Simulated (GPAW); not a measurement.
## Magnetic state of GdRh2 from several starts

A self-consistent run ends on one state, which hangs on the start. Several orders of GdRh2 are started in GPAW and their energies compared.

Main program and level: GPAW 26.7.0; PBE with U = 6 eV on Gd f; plane waves with GPAW's PAW setups, scalar-relativistic.

## Step 1: The starting structure

It takes space group Fd-3m (No. 227, cubic). The conventional cell has a = 7.531 Å, b = 7.531 Å, c = 7.531 Å, α = 90.00°, β = 90.00°, γ = 90.00°. Nearest to Gd lie 12 Rh at 3.12 Å and 4 Gd at 3.26 Å. Nearest to Rh lie 6 Rh at 2.66 Å and 6 Gd at 3.12 Å. Farther neighbours are not listed.

As a file:

```cif
data_structure
_symmetry_space_group_name_H-M 'Fd-3m:1'
_symmetry_Int_Tables_number 227
_cell_length_a 7.5313
_cell_length_b 7.5313
_cell_length_c 7.5313
_cell_angle_alpha 90.000
_cell_angle_beta 90.000
_cell_angle_gamma 90.000
_cell_volume 427.19
loop_
_atom_site_label
_atom_site_type_symbol
_atom_site_symmetry_multiplicity
_atom_site_Wyckoff_symbol
_atom_site_fract_x
_atom_site_fract_y
_atom_site_fract_z
_atom_site_occupancy
Gd1 Gd 8 a 0.25000 0.25000 0.25000 1
Rh1 Rh 16 d 0.37500 0.87500 0.12500 1
```

The cell comes from a database of computed structures and need not be the stable phase.

## Step 2: Run 1 (ferro ++)

The parallel start comes first: it fits the smallest cell, keeps the most symmetry and shows whether parallel moments form. A Hubbard U of customary size acts on the open shell; it was not fitted to this crystal.

File order1.py:

```python
import json
import numpy as np
from ase import Atoms
from ase.parallel import paropen, parprint
from gpaw import GPAW

atoms = Atoms(['Gd', 'Gd', 'Rh', 'Rh', 'Rh', 'Rh'],
    cell=[[0.0, 3.76566928, 3.76566928],
         [3.76566928, 0.0, 3.76566928],
         [3.76566928, 3.76566928, 0.0]],
    scaled_positions=[[0.75, 0.75, 0.75],
         [0.5, 0.5, 0.5],
         [0.125, 0.125, 0.625],
         [0.125, 0.625, 0.125],
         [0.125, 0.125, 0.125],
         [0.625, 0.125, 0.125]],
    pbc=True,
    magmoms=[7.0, 7.0, 0.0, 0.0, 0.0, 0.0])
atoms.calc = GPAW(mode={'name': 'pw', 'ecut': 700},
    xc='PBE',
    kpts={'size': (8, 8, 8), 'gamma': True},
    occupations={'name': 'fermi-dirac', 'width': 0.05},
    convergence={'density': 1e-05, 'energy': 1e-05},
    maxiter=200,
    setups={'Gd': ':f,6.0'},
    symmetry={'tolerance': 1e-4},
    txt='order1.txt')
e = atoms.get_potential_energy(force_consistent=True)
res = {'free_energy': e, 'energy_sigma0': atoms.get_potential_energy(), 'fermi_energy': atoms.calc.get_fermi_level()}
res['moments'] = atoms.get_magnetic_moments().tolist()
res['total'] = atoms.get_magnetic_moment()
parprint('site moments (muB):', np.round(res['moments'], 3))
parprint(f"total moment: {res['total']:.3f} muB")
parprint(f'free energy: {e:.6f} eV')
atoms.calc.write('order1.gpw')
with paropen('results.json', 'w') as f:
    json.dump(res, f)
```

Launch:

```console
$ OMP_NUM_THREADS=1 mpirun -n 4 gpaw python order1.py > order1.log
```

Log:

```text
site moments (muB): [ 6.983  6.983 -0.11  -0.11  -0.11  -0.11 ]
total moment: 14.040 muB
free energy: -60.735926 eV

--- order1.txt ---
Input parameters:
  mode=PW(ecut=700),
  convergence={'density': 1e-05, 'energy': 1e-05},
  kpts=MonkhorstPack(size=(8, 8, 8), gamma=True),
  maxiter=200,
  occupations=Occupations(name='fermi-dirac', width=0.05),
  setups={'Gd': ':f,6.0'},
  symmetry=Symmetry(tolerance=0.0001),
  xc=XC(name='PBE')

Diagonalizing LCAO Hamiltonian
Converting LCAO to pw mode

                     Gd

               Gd

        Rh
            Rh
             Rh
       Rh

Atoms  # Å, Bohr magnetons
|   | symbol |        x |        y |        z |    initial magnetic moments |
|---|--------|----------|----------|----------|-----------------------------|
| 0 |     Gd | 5.648504 | 5.648504 | 5.648504 | ( 0.0000,  0.0000,  7.0000) |
| 1 |     Gd | 3.765669 | 3.765669 | 3.765669 | ( 0.0000,  0.0000,  7.0000) |
| 2 |     Rh | 2.824252 | 2.824252 | 0.941417 | ( 0.0000,  0.0000,  0.0000) |
| 3 |     Rh | 2.824252 | 0.941417 | 2.824252 | ( 0.0000,  0.0000,  0.0000) |
| 4 |     Rh | 0.941417 | 0.941417 | 0.941417 | ( 0.0000,  0.0000,  0.0000) |
| 5 |     Rh | 0.941417 | 2.824252 | 2.824252 | ( 0.0000,  0.0000,  0.0000) |

Unit cell  # Å
| periodic |        x |        y |        z |  lengths |    angles |
|----------|----------|----------|----------|----------|-----------|
|      yes | 0.000000 | 3.765669 | 3.765669 | 5.325461 | 60.000000 |
|      yes | 3.765669 | 0.000000 | 3.765669 | 5.325461 | 60.000000 |
|      yes | 3.765669 | 3.765669 | 0.000000 | 5.325461 | 60.000000 |

Number of symmetries: 24

BZ-sampling:
  Number of BZ points: 512
  Number of IBZ points: 29

  Monkhorst-Pack size: [8, 8, 8]
  Monkhorst-Pack shift: [0.0625, 0.0625, 0.0625]

K-points  # in reciprocal-cell coordinates
|     |                                coordinates |     weight |
|-----|--------------------------------------------|------------|
|   0 | (  0.00000000,   0.00000000,   0.00000000) | 0.00195312 |
|   1 | (  0.12500000,   0.12500000,   0.00000000) | 0.01171875 |
|   2 | (  0.12500000,   0.12500000,   0.12500000) | 0.01562500 |
|   3 | (  0.25000000,   0.12500000,   0.12500000) | 0.02343750 |
|   4 | (  0.25000000,   0.25000000,   0.00000000) | 0.01171875 |
|   5 | (  0.25000000,   0.25000000,   0.12500000) | 0.04687500 |
|   6 | (  0.25000000,   0.25000000,   0.25000000) | 0.01562500 |
|   7 | (  0.37500000,   0.25000000,  -0.37500000) | 0.04687500 |
|   8 | (  0.37500000,   0.25000000,   0.12500000) | 0.04687500 |
|   9 | (  0.37500000,   0.25000000,   0.25000000) | 0.04687500 |
| ... |                                            |            |
|  28 | (  0.50000000,   0.50000000,   0.50000000) | 0.00781250 |

Plane wave coefficients: 4520
Cutoff: 700.0 eV

Spin-components: 2 (collinear spins)
Bands:           70
Projectors:      40
Spin-degeneracy: 1
Datatype:        complex128

Parallelization:
  kpt:    4
  domain: 1
  band:   1

Density:
  Valence electrons: 96.0
  Components: 2
  Grid points: [35 35 35]
  Charge: 0.0  # |e|

Potential:
  Grid points: [35 35 35]

species:
  Gd:
    name:    Gadolinium
    Z:       64.0
    valence: 18
    core:    46
    charge:  0.0  # [|e|]
    Hubbard: {U: 6.0,  # eV
              l: 3,
              scale: True}
    compensation charges:
      type: gauss
      rc: 0.35  # [Å]
      lmax: 2
    cutoffs:
      filter: 1.17  # [Å]
      core: 1.83  # [Å]
    projectors
    | kind |    occ | energy [eV] | rcut [Å] |
    |------|--------|-------------|----------|
    |   5s |  2.000 |     -49.740 |    1.164 |
    |   6s |  2.000 |      -4.126 |    1.164 |
    |   5p |  6.000 |     -27.264 |    1.164 |
    |   6p |  0.000 |      -1.333 |    1.164 |
    |   5d |  1.000 |      -2.532 |    1.164 |
    |   4f |  7.000 |      -8.689 |    1.164 |
    |    d |        |      24.679 |    1.164 |
    |    f |        |      18.522 |    1.164 |

    Using partial waves for Gd as LCAO basis

  Rh:
    name:    Rhodium
    Z:       45.0
    valence: 15
    core:    30
    charge:  0.0  # [|e|]
    compensation charges:
      type: gauss
      rc: 0.38  # [Å]
      lmax: 2
    cutoffs:
      filter: 2.48  # [Å]
      core: 2.35  # [Å]
    projectors
    | kind |    occ | energy [eV] | rcut [Å] |
    |------|--------|-------------|----------|
    |   5s |  1.000 |      -4.297 |    1.270 |
    |   4p |  6.000 |     -50.429 |    1.381 |
    |   5p |  0.000 |      -0.852 |    1.381 |
    |   4d |  8.000 |      -5.942 |    1.244 |
    |    s |        |      22.915 |    1.270 |
    |    d |        |      21.270 |    1.244 |

    Using partial waves for Rh as LCAO basis

Reference energy: -1133941.735851  # eV

eigensolver:
  PPCG
  Converge bands: occupied
  niter=2

density mixing:
  MSR1-Mixer
  Pratt-step length: 0.05
  Maximum mixing coefficient: 0.75
  Old densities: 10
  SVD Regularization: 0.005
  Good broyden scale: 1.0
  Trust region scale: 1.0
  Backstep threshold: 4.0
  History deletion threshold: 6.0
  Fourier metric: weight=20.0, sigma=0.015

occupation numbers:
  Fermi-Dirac:
    width: 0.0500  # eV

poisson solver:
  ecut: 5600.0  # eV

xc functional:
  name: PBE with 2 nearest neighbor stencil

convergence criteria:
- Maximum integral of absolute [dens]ity change: 1e-05 electrons / valence electron
- Maximum [total energy] change in last 3 cyles: 1e-05 eV / valence electron
- Maximum integral of absolute [eigenst]ate change: 4e-08 eV^2 / valence electron
maximum number of iterations: 200

SCF iterations
|iter     |      energy | eigst |  dens |  magmom |
|---------|-------------|-------|-------|---------|
|iter:   1|       0s |  -74.515076 | +0.74 |       | +13.9935|
|iter:   2|      13s |  -66.467021 | -0.40 | -0.80 | +13.8173|
|iter:   3|      26s |  -64.547132 | -1.24 | -1.04 | +13.8484|
|iter:   4|      39s |  -61.777235 | -0.75 | -1.12 | +13.9149|
|iter:   5|      53s |  -60.759530 | -0.86 | -1.32 | +14.0059|
|iter:   6|      66s |  -60.715412 | -1.18 | -1.55 | +14.1005|
|iter:   7|      80s |  -60.787399 | -2.12 | -1.84 | +14.0771|
|iter:   8|      93s |  -60.745115 | -2.67 | -1.99 | +13.9807|
|iter:   9|     107s |  -60.737543 | -3.37 | -2.37 | +13.9680|
|iter:  10|     121s |  -60.728453 | -3.35 | -2.51 | +13.9752|
|iter:  11|     134s |  -60.724445 | -3.40 | -2.72 | +14.0047|
|iter:  12|     148s |  -60.723682 | -3.69 | -3.07 | +14.0314|
|iter:  13|     161s |  -60.723688c| -5.06 | -3.64 | +14.0374|
|iter:  14|     174s |  -60.723688c| -5.87 | -4.02 | +14.0406|
|iter:  15|     187s |  -60.723688c| -6.60 | -4.74 | +14.0403|
|iter:  16|     200s |  -60.723688c| -7.25 | -5.03c| +14.0404|
|iter:  17|     207s |  -60.723688c| -7.70c| -5.26c| +14.0404|

Converged in 17 steps
Energy contributions relative to reference atoms: (reference = -1133941.735851)

Energy contributions:
  Kinetic:          68.964813
  Coulomb:         -67.996505
  Zero:             -1.378714
  External:          0.000000
  Xc:              -60.301043
  Entropy:          -0.024477
  Spinorbit:         0.000000
  ----------------------------
  Free energy:     -60.735926
  Extrapolated:    -60.723688

dipole moment: (-26.572718, -26.572718, -26.572718)  # |e|*Ang

Total magnetic moment: (0.000000, 0.000000, 14.040403)

Local magnetic moments
|        x |        y |         z |
|----------|----------|-----------|
| 0.000000 | 0.000000 |  6.983477 |  # Gd   0
| 0.000000 | 0.000000 |  6.983475 |  # Gd   1
| 0.000000 | 0.000000 | -0.110107 |  # Rh   2
| 0.000000 | 0.000000 | -0.110107 |  # Rh   3
| 0.000000 | 0.000000 | -0.110107 |  # Rh   4
| 0.000000 | 0.000000 | -0.110107 |  # Rh   5

Fermi level: 11.468
Eigenvalues  # (at kpt = [0.000, 0.000, 0.000])
| band index |      eig [eV] | occ [0-1] |      eig [eV] | occ [0-1] |
|------------|---------------|-----------|---------------|-----------|
|          0 |       -35.082 |     1.000 |       -35.166 |     1.000 |
|        ... |               |           |               |           |
|         39 |         7.915 |     1.000 |        11.209 |     0.994 |
|         40 |         7.915 |     1.000 |        12.375 |     0.000 |
|         41 |         8.239 |     1.000 |        12.375 |     0.000 |
|         42 |         8.239 |     1.000 |        12.375 |     0.000 |
|         43 |         8.239 |     1.000 |        12.835 |     0.000 |
|         44 |        10.595 |     1.000 |        12.835 |     0.000 |
|         45 |        10.595 |     1.000 |        12.835 |     0.000 |
|         46 |        10.595 |     1.000 |        13.525 |     0.000 |
|         47 |        10.669 |     1.000 |        14.424 |     0.000 |
|         48 |        10.669 |     1.000 |        14.424 |     0.000 |
|         49 |        10.784 |     1.000 |        14.424 |     0.000 |
|         50 |        10.784 |     1.000 |        15.035 |     0.000 |
|         51 |        10.799 |     1.000 |        15.079 |     0.000 |
|         52 |        10.799 |     1.000 |        15.079 |     0.000 |
|         53 |        10.799 |     1.000 |        15.079 |     0.000 |
|         54 |        11.888 |     0.000 |        15.366 |     0.000 |
|        ... |               |           |               |           |
|         69 |        20.919 |     0.000 |        21.404 |     0.000 |

No gap
No difference between direct/indirect transitions
```

Wall time 3.9 min (4 MPI ranks of Arm Neoverse V1, shared host); peak memory 1.7 GiB.

Spin moment in the augmentation sphere by atom:

| atom | spin moment in the augmentation sphere (μB) |
| --- | --- |
| Gd1 | 6.98 |
| Gd2 | 6.98 |
| Rh3 | -0.11 |
| Rh4 | -0.11 |
| Rh5 | -0.11 |
| Rh6 | -0.11 |

Numbers from this step:

| Property | Result |
| --- | --- |
| magnetization | 14.04 μB |
| final state | ferromagnetic |

After 17 cycles the largest moment stands at 6.98 μB.

## Step 3: Order 2, typed as antiferro q=(0,0,1/2) +-+-

Reversing part of the moments tests the sign of the couplings between them.

This order needs a doubled cell of 12 atoms. Its mesh is chosen so that both cells sample the same points.

File order2.py:

```python
import json
import numpy as np
from ase import Atoms
from ase.parallel import paropen, parprint
from gpaw import GPAW

atoms = Atoms(['Gd', 'Gd', 'Gd', 'Gd', 'Rh', 'Rh', 'Rh', 'Rh', 'Rh', 'Rh', 'Rh', 'Rh'],
    cell=[[0.0, 3.76566928, 3.76566928],
         [3.76566928, 0.0, 3.76566928],
         [7.53133857, 7.53133857, 0.0]],
    scaled_positions=[[0.75, 0.75, 0.375],
         [0.75, 0.75, 0.875],
         [0.5, 0.5, 0.25],
         [0.5, 0.5, 0.75],
         [0.125, 0.125, 0.3125],
         [0.125, 0.125, 0.8125],
         [0.125, 0.625, 0.0625],
         [0.125, 0.625, 0.5625],
         [0.125, 0.125, 0.0625],
         [0.125, 0.125, 0.5625],
         [0.625, 0.125, 0.0625],
         [0.625, 0.125, 0.5625]],
    pbc=True,
    magmoms=[7.0, -7.0, 7.0, -7.0, 0.0, 0.0, 0.0, 0.0, 0.0, 0.0, 0.0, 0.0])
atoms.calc = GPAW(mode={'name': 'pw', 'ecut': 700},
    xc='PBE',
    kpts={'size': (8, 8, 4), 'gamma': True},
    occupations={'name': 'fermi-dirac', 'width': 0.05},
    convergence={'density': 1e-05, 'energy': 1e-05},
    maxiter=200,
    setups={'Gd': ':f,6.0'},
    symmetry={'tolerance': 1e-4},
    txt='order2.txt')
e = atoms.get_potential_energy(force_consistent=True)
res = {'free_energy': e, 'energy_sigma0': atoms.get_potential_energy(), 'fermi_energy': atoms.calc.get_fermi_level()}
res['moments'] = atoms.get_magnetic_moments().tolist()
res['total'] = atoms.get_magnetic_moment()
parprint('site moments (muB):', np.round(res['moments'], 3))
parprint(f"total moment: {res['total']:.3f} muB")
parprint(f'free energy: {e:.6f} eV')
atoms.calc.write('order2.gpw')
with paropen('results.json', 'w') as f:
    json.dump(res, f)
```

Launch:

```console
$ OMP_NUM_THREADS=1 mpirun -n 4 gpaw python order2.py > order2.log
```

Log:

```text
Input parameters:
  mode=PW(ecut=700),
  convergence={'density': 1e-05, 'energy': 1e-05},
  kpts=MonkhorstPack(size=(8, 8, 4), gamma=True),
  maxiter=200,
  occupations=Occupations(name='fermi-dirac', width=0.05),
  setups={'Gd': ':f,6.0'},
  symmetry=Symmetry(tolerance=0.0001),
  xc=XC(name='PBE')

Diagonalizing LCAO Hamiltonian
Converting LCAO to pw mode

                                  Gd

                      Gd
                            Gd

                    Rh
                Gd      Rh

        Rh               Rh
            Rh     Rh
             Rh
       Rh

Atoms  # Å, Bohr magnetons
|    | symbol |        x |        y |        z |    initial magnetic moments |
|----|--------|----------|----------|----------|-----------------------------|
|  0 |     Gd | 5.648504 | 5.648504 | 5.648504 | ( 0.0000,  0.0000,  7.0000) |
|  1 |     Gd | 9.414173 | 9.414173 | 5.648504 | ( 0.0000,  0.0000, -7.0000) |
|  2 |     Gd | 3.765669 | 3.765669 | 3.765669 | ( 0.0000,  0.0000,  7.0000) |
|  3 |     Gd | 7.531339 | 7.531339 | 3.765669 | ( 0.0000,  0.0000, -7.0000) |
|  4 |     Rh | 2.824252 | 2.824252 | 0.941417 | ( 0.0000,  0.0000,  0.0000) |
|  5 |     Rh | 6.589921 | 6.589921 | 0.941417 | ( 0.0000,  0.0000,  0.0000) |
|  6 |     Rh | 2.824252 | 0.941417 | 2.824252 | ( 0.0000,  0.0000,  0.0000) |
|  7 |     Rh | 6.589921 | 4.707087 | 2.824252 | ( 0.0000,  0.0000,  0.0000) |
|  8 |     Rh | 0.941417 | 0.941417 | 0.941417 | ( 0.0000,  0.0000,  0.0000) |
|  9 |     Rh | 4.707087 | 4.707087 | 0.941417 | ( 0.0000,  0.0000,  0.0000) |
| 10 |     Rh | 0.941417 | 2.824252 | 2.824252 | ( 0.0000,  0.0000,  0.0000) |
| 11 |     Rh | 4.707087 | 6.589921 | 2.824252 | ( 0.0000,  0.0000,  0.0000) |

Number of symmetries: 2

BZ-sampling:
  Number of BZ points: 256
  Number of IBZ points: 78

  Monkhorst-Pack size: [8, 8, 4]
  Monkhorst-Pack shift: [0.0625, 0.0625, 0.125]

Plane wave coefficients: 9020
Cutoff: 700.0 eV

Spin-components: 2 (collinear spins)
Bands:           120
Projectors:      80
Spin-degeneracy: 1
Datatype:        complex128

Parallelization:
  kpt:    4
  domain: 1
  band:   1

Density:
  Valence electrons: 192.0
  Components: 2
  Grid points: [35 35 70]
  Charge: 0.0  # |e|

Potential:
  Grid points: [35 35 70]

[... setups left out ...]
Reference energy: -2267883.471702  # eV

convergence criteria:
- Maximum integral of absolute [dens]ity change: 1e-05 electrons / valence electron
- Maximum [total energy] change in last 3 cyles: 1e-05 eV / valence electron
- Maximum integral of absolute [eigenst]ate change: 4e-08 eV^2 / valence electron
maximum number of iterations: 200

SCF iterations
|iter     |      energy | eigst |  dens |  magmom |
|---------|-------------|-------|-------|---------|
|iter:   1|       0s | -148.168164 | +1.36 |       |  +0.0000|
|iter:   2|     128s | -133.037307 | +0.30 | -0.82 |  +0.0000|
|iter:   3|     256s | -129.113466 | -0.36 | -1.06 |  +0.0000|
|iter:   4|     385s | -123.259217 | -0.02 | -1.14 |  +0.0000|
|iter:   5|     513s | -121.381043 | -0.09 | -1.36 |  -0.0000|
|iter:   6|     643s | -121.412267 | -0.54 | -1.60 |  -0.0000|
|iter:   7|     782s | -121.585120 | -1.22 | -1.85 |  +0.0000|
|iter:   8|     912s | -121.456559 | -1.71 | -2.01 |  +0.0000|
|iter:   9|    1043s | -121.458324 | -2.42 | -2.35 |  -0.0000|
|iter:  10|    1174s | -121.449325 | -2.85 | -2.35 |  +0.0000|
|iter:  11|    1307s | -121.415870 | -2.06 | -2.45 |  -0.0000|
|iter:  12|    1440s | -121.416408 | -2.77 | -2.62 |  +0.0000|
|iter:  13|    1573s | -121.417266c| -3.43 | -3.22 |  -0.0000|
|iter:  14|    1706s | -121.416947c| -3.88 | -3.32 |  +0.0000|
|iter:  15|    1835s | -121.417022c| -4.41 | -3.71 |  -0.0000|
|iter:  16|    1967s | -121.417036c| -4.88 | -4.29 |  +0.0000|
|iter:  17|    2098s | -121.417035c| -5.30 | -4.26 |  +0.0000|
|iter:  18|    2229s | -121.417036c| -5.69 | -4.62 |  -0.0000|
```

The job ended after 42 min (4 MPI ranks; peak memory 4.8 GiB).

The run was cut off at its time limit.

It was cut off while still iterating. More time helps where the residual falls; where it has stalled, the mixing must change.

[end of part 1 of 2]

[Logs and program files are shortened in this print: banners, set-up blocks, solver, clock and traceback lines can be left out without a mark of their own.]

[Logs are printed without paths, hosts, clocks, repeated set-up lines and the standing remarks that a program may print on its own settings, such as how far it seeks lower states.]

[Hosts, paths, dates, database ids (printed as entryN), source tags and the programs' standing remarks are cut or masked in the printed files.]

[Where a cell is said to come from a database of computed structures, the database is the Materials Project.]
